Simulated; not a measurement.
# Predicting a coupling of CoO from a short series in U

One exchange coupling of CoO was computed for several values of U. Fit a simple law to all rows but one, and predict the row left out.

Program: an electronic-structure code. Level of theory: PBEsol with U = 3.5 eV on Co d; plane-wave spin-polarised DFT, collinear, PAW, exchange couplings from one run's states; PAW set soft_1. Results are calculated unless marked as measured.

In doubt: couplings from runs with rigid moments are approximate, which bears on exchange couplings and what follows from them.

### Step 1. Starting point

The structure is cubic, space group Fm-3m (No. 225). The conventional cell has a = 4.263 Å, b = 4.263 Å, c = 4.263 Å, α = 90.00°, β = 90.00°, γ = 90.00°. Co has 6 O at 2.13 Å nearest. O has 6 Co at 2.13 Å nearest. Farther neighbours and most contacts between anions are not listed.

### Step 2. The reference run

Input file input.yaml:

```yaml
crystal:
  lattice:
    - [0.0, 2.1315, 2.1315]
    - [2.1315, 0.0, 2.1315]
    - [4.263, 4.263, 0.0]
  atoms:
    - { symbol: Co, position: [0.0, 0.0, 0.0], spin: 2.5 }
    - { symbol: Co, position: [0.0, 0.0, 0.5], spin: -2.5 }
    - { symbol: O, position: [0.5, 0.5, 0.25] }
    - { symbol: O, position: [0.5, 0.5, 0.75] }
magnetization:
  spin_polarized: true
kpoints:
  mp_grid: { grid: [12, 12, 6] }
  band_path:
    path:
      - [0.0, 0.0, 0.0]
      - [0.0, 0.0, -0.5]
      - [0.3125, 0.625, 0.125]
      - [0.3125, 0.6875, 0.5]
      - [0.5, 0.5, 0.5]
      - [0.0, 0.0, 0.0]
      - [0.34375, 0.6875, 0.6875]
    npoints: 11
hamiltonian:
  xc: pbesol
  hubbard:
    sites: [{ species: Co, l: d, u_eff: 3.5, starting_ns: occupation_matrices }]
    projectors: ortho-atomic
  pseudopotentials: { kind: paw, paw: { folder: soft_1 }, xc_functional: pbe }
scf:
  occupations: { method: fermi_dirac, width: 0.05 }
  lower_state_search: "off"
output:
  write_bands: true
  eigenstates:
    nscf_kmesh: { grid: [12, 12, 6] }
    top_band: c46
    exchange_couplings: { magnetic: [{ species: Co }], moments: rigid }
checkpoint:
  read: ground.run
```

The run is started by

```
> dft run input.yaml --threads 4 --pin off --max-ram 8192MiB --backend cpu --events-out ev --progress --plain --runs-dir out
```

Numbers of over 12 decimals in the logs are rounded to 6 here.

What it wrote:

```text
[...]
k-point 1 ↑: bands = [... 19 lower, 11.3657, 11.6689, 11.8820, 12.3555, 15.0178, 15.3636, 16.2019, 16.3205, ... 4 higher]
  k-point 2 ↑: bands = [... 19 lower, 11.6551, 11.7478, 12.2084, 12.3831, 14.9880, 16.0697, 16.1969, 16.4629, ... 4 higher]
  k-point 241 ↓: bands = [... 19 lower, 11.1338, 11.6011, 11.7786, 11.9961, 15.3730, 16.2331, 16.2535, 20.6805, ... 4 higher]
Occupation matrices written to <dir>
[key lines of the parts left out:]
SCF converged after 13 iterations
Magnetization: 0.0000 μB (23.0000 up, 23.0000 down)
Free energy (F): -11302.957465 eV
Fermi energy:    13.743235 eV
```

It took 37 s on 4 threads of Arm Neoverse V2, shared host; peak memory 1.2 GiB.

The state is antiferromagnetic, the couplings are taken by the formula for rigid moments, and E = −Σ J_ij e_i·e_j over ordered pairs of unit vectors. The series follows the Co–Co pairs at 4.26 Å that are the strongest in this run. The other runs read the same saved state with another U_eff and converge it again.

### Step 3. The series

| U (eV) | J (meV) | mean-field temperature (K) | largest moment (μB) | cheapest rotation on the mesh | gap |
| --- | --- | --- | --- | --- | --- |
| 0 | -13.2 | 652 | 2.36 | not negative | none |
| 1.75 | -10.26 | 563 | 2.45 | negative | open |
| 2.62 | ? | ? | ? | ? | ? |
| 3.5 | -8.239 | 432 | 2.52 | negative | open |
| 4.38 | -7.237 | 376 | 2.55 | negative | open |
| 5.25 | -6.304 | 325 | 2.58 | negative | open |

The cheapest rotation is the lowest energy of a small turn of the moments; a negative one marks a state that is not the lowest by its couplings. Wanted: J at U = 2.62 eV.

### Step 4. The fit

As a first guess: antiferromagnetic exchange by virtual hops, direct or through an anion, goes as t²/(U + Δ) in its simplest form, with a hopping t and an offset Δ that U does not change. Then 1/|J| is a straight line in U: 1/|J| = a + b U.

| x = U | y = 1/\|J\| | x − x̄ | y − ȳ | fit |
| --- | --- | --- | --- | --- |
| 0 | 0.07576 | -2.98 | -0.0425 | 0.07251 |
| 1.75 | 0.09747 | -1.23 | -0.0208 | 0.09943 |
| 3.5 | 0.1214 | 0.524 | 0.00309 | 0.1263 |
| 4.38 | 0.1382 | 1.40 | 0.0199 | 0.1399 |
| 5.25 | 0.1586 | 2.27 | 0.0403 | 0.1533 |

With x̄ = 2.976 and ȳ = 0.1183, least squares gives b = Σ(x − x̄)(y − ȳ)/Σ(x − x̄)² = 0.01538 and a = ȳ − b x̄ = 0.07251. At x = 2.62 the line gives y = 0.1128, so J = -8.86 meV.

### Step 5. Summary of results

| Item | Value |
| --- | --- |
| J predicted by the fit | -8.86 meV |
| J of the withheld run | -9.27 meV |
| mean-field temperature of the withheld run | 495 K |
| largest moment of the withheld run | 2.49 μB |
| its cheapest rotation and gap | negative, open |

The fit predicts -8.86 meV, and the withheld run gave -9.27 meV: a miss of 4.4 %. The line holds the rows used within 5 % of J. No offset Δ is read from this fit. A straight line in J itself holds these rows as well or better (within 4 %), so the series does not single out the hopping form. In 6 of the 6 runs the program gave no Tyablikov temperature (mean unsettled and state not lowest). Where the cheapest rotation is negative the state is not the lowest by its own couplings, or nearly so, and the mean-field temperature can be that of another order; the fit is made on J alone. At constrained moments the reference run gives -7.46 meV for these pairs.

To bear in mind: Couplings at rigid moments can miss size and sign. Temperatures are mean-field values for classical spins, which lie above the model's own transition. Against total energies, these couplings put the other orders at 94 meV («ferro +», self-consistent 89) and 98 meV («antiferro q=(0,1/2,1/2) +−», self-consistent 109) a magnetic atom above «antiferro q=(0,0,1/2) +−» (free energies at a smearing of 0.05 eV; pairs out to 9.0 Å, the last 1 Å of which moves the sums by up to 0.16 meV; q in fractions of the reciprocal vectors of the smallest cell). The cell is a database entry; whether it is the phase that this substance takes at low temperature was not checked, so the results belong to this structure alone. The program's own search for lower states was off in the run that this rests on.

[Logs and program files are shortened in this print: banners, set-up blocks, solver, clock and traceback lines can be left out without a mark of their own.]

[Logs are printed without paths, hosts, clocks, repeated set-up lines and the standing remarks that a program may print on its own settings, such as how far it seeks lower states.]

[Hosts, paths, dates, database ids (printed as entryN), source tags and the programs' standing remarks are cut or masked in the printed files.]

[Where a cell is said to come from a database of computed structures, the database is the Materials Project.]
